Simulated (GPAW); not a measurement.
TiO2 (C2/m), treated twice.

The structure is monoclinic, space group C2/m (No. 12). The conventional cell has a = 12.307 Å, b = 3.767 Å, c = 6.616 Å, α = 90.00°, β = 106.95°, γ = 90.00°. Nearest to Ti lie 5 O at 1.78 to 2.03 Å. Nearest to Ti lie 6 O at 1.86 to 2.16 Å. Nearest to O lie 3 Ti at 1.86 to 2.16 Å. O has 3 Ti at 1.94 to 2.03 Å nearest. O has 2 Ti at 1.78 to 1.87 Å nearest. Nearest to O lie 3 Ti at 1.96 to 2.16 Å. Farther neighbours and most contacts between anions are not listed.

```
Ti O
1.0
     6.15358   -1.88347    0.00000
     6.15358    1.88347    0.00000
    -1.92833    0.00000    6.32897
Ti O
4 8
Cartesian
  8.5226 0.0000 4.5330
  -0.1400 0.0000 4.4961
  1.8562 0.0000 1.7959
  10.5189 0.0000 1.8329
  0.0047 0.0000 2.3416
  6.4903 0.0000 4.4721
  1.6255 0.0000 0.0298
  10.3741 0.0000 3.9874
  8.3943 0.0000 2.1993
  8.7534 0.0000 6.2992
  1.9846 0.0000 4.1297
  3.8886 0.0000 1.8569
```

The cell and positions are those that the Materials Project relaxed with its own functionals (PBE, PBE+U or r2SCAN), kept fixed. This is not the form that TiO2 usually takes at ambient conditions.

The first (GPAW, G0W0 on LDA, PAW, 4×4×2 mesh, 174 bands, screening to 65 eV, Godby-Needs plasmon pole) moved the gap on the mesh from 2.68 eV to 4.78 eV.

Q: What gap does the second give (GPAW, G0W0 on LDA, PAW, 4×4×2 mesh, 174 bands, screening to 65 eV, multipole)?

4.73 eV, that is −0.05 eV from the first. These two treatments agree here; that need not hold for other pole counts or grids.

These stock PAW sets were not made for GW.

In the G0W0 run levels were corrected at 2 k points alone, so a gap called «on the mesh» is the least over those, and an edge elsewhere would be missed.

Wall times in the study that this comes from, which may hold more runs than are used here (GPAW, LDA, TiO2, 12 atoms, k-mesh 4×4×2, cutoff 600 eV), all on 8 MPI ranks of Arm Neoverse V2, shared host:

| run | bands | screening cutoff | frequencies | wall time |
| --- | --- | --- | --- | --- |
| states at fixed density | 184 | – | – | 83 s |
| G0W0 | 174 | 65 eV | plasmon pole | 4.8 min |
| G0W0 | 174 | 65 eV | – | 4.9 min |

Each time is that of one step. Some steps read the files of earlier runs, which need not all be listed here.

[Paths, hosts, dates, memory and timing lines, banners, echoed tables and standing remarks are left out of the program output.]

[Logs are printed without paths, hosts, clocks, repeated set-up lines and the standing remarks that a program may print on its own settings, such as how far it seeks lower states.]

[Runs of the session that timed out or met a known fault of the program may be left out.]

[Hosts, paths, dates, database ids (printed as entryN), source tags and the programs' standing remarks are cut or masked in the printed files.]
